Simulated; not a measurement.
## Rb2P3 with scattered vacancies (79 atoms): a reference run and its variants

The cell holds 79 atoms: 32 Rb and 47 P. Its edges and angles: a = 18.020 Å, b = 9.641 Å, c = 14.629 Å, α = 90.0°, β = 90.0°, γ = 90.0°. It derives from Rb2P3 (Fmmm, COD entry), repeated 2×1×1. Fmmm (COD entry) Rb2P3 (cell 9.01, 9.641, 14.63, 90, 90, 90), 2 x 1 x 1 conventional cells, 1 P removed at random; not relaxed, displaced by a Gaussian of 0.02 Å.

Geometry: as built.

Reference run: Kohn-Sham DFT, PBE, PAW (set soft_2), plane waves, cutoff 420 eV, k-mesh 1×2×1, fermi-dirac smearing of 0.05 eV.

| Quantity | Value |
| --- | --- |
| r.m.s. force component | 0.2396 eV/Å |
| pressure | 0.7646 GPa |
| SCF cycles | 19 |
| time | 42 s on 8 threads of Intel Xeon Platinum 8488C (Sapphire Rapids), shared host |

Q: Estimate how much each variant changes the results, and its time and memory.
- cutoff 500 eV
- k-mesh 2×3×2
- own harder PAW set (600 eV)
- support functions low
- hamiltonian.pseudopotentials.kind = "paw" and hamiltonian.pseudopotentials.source = "jth"

Each row is set against the plane-wave reference (Kohn-Sham DFT, PBE, PAW (set soft_2), plane waves; r.m.s. force component 0.240 eV/Å). Energies are set beside the reference only for runs with its functional, potentials and electron count. The program adds a Pulay correction for the finite basis to its stress, so pressure follows the cutoff otherwise than in a code without one. Times are for 8 threads of Intel Xeon Platinum 8488C (Sapphire Rapids), shared host. The reference's time includes the DOS and grids, which some other runs skip.

```tsv
run	Δ force, r.m.s. (meV/Å)	share of r.m.s. force (%)	Δ energy (meV/atom)	Δ pressure (GPa)	cycles	time	host memory (GiB)
reference	-	-	-	-	19	42 s	8.1
cutoff 500 eV	0.055	0.023	-0.145	-8.0e-4	19	50 s	10
k-mesh 2×3×2	4.33	1.81	-0.141	-0.0111	27	4.4 min	12
own harder PAW set (600 eV)	0.29	0.121	-	5.0e-4	15	70 s	10
support functions low	0.177	0.0737	-0.266	1.0e-4	11	55 s	3.4
hamiltonian.pseudopotentials.kind = "paw" and hamiltonian.pseudopotentials.source = "jth"	7.00	2.92	-	0.111	17	1.7 min	12
```

The change to own harder PAW set (600 eV) moves the forces by 0.29 meV/Å r.m.s. (0.12 %). Left aside, for changing more than the model or being in doubt: hamiltonian.pseudopotentials.kind = "paw" and hamiltonian.pseudopotentials.source = "jth" (7.0 meV/Å). Among numerical settings the force difference runs from 0.055 meV/Å (cutoff 500 eV) to 4.3 meV/Å (k-mesh 2×3×2). The tighter setting k-mesh 2×3×2 moves forces by 1.8 %, so the reference isn't converged in that respect. At 79 atoms the run with support functions low takes roughly 1.3 times the time of plane waves (whose run also made extra analyses, so the like-for-like ratio is larger), in 11 SCF cycles against 19. Differences between support functions and plane waves include what basis error the plane-wave run still has. The main run has no spin polarisation, so any moments at edges, vacancies or dangling bonds can't form in it. The electron count is odd and the run has no spin polarisation.

[Logs are printed without paths, hosts, clocks, repeated set-up lines and the standing remarks that a program may print on its own settings, such as how far it seeks lower states.]

[Hosts, paths, dates, database ids (printed as entryN), source tags and the programs' standing remarks are cut or masked in the printed files.]
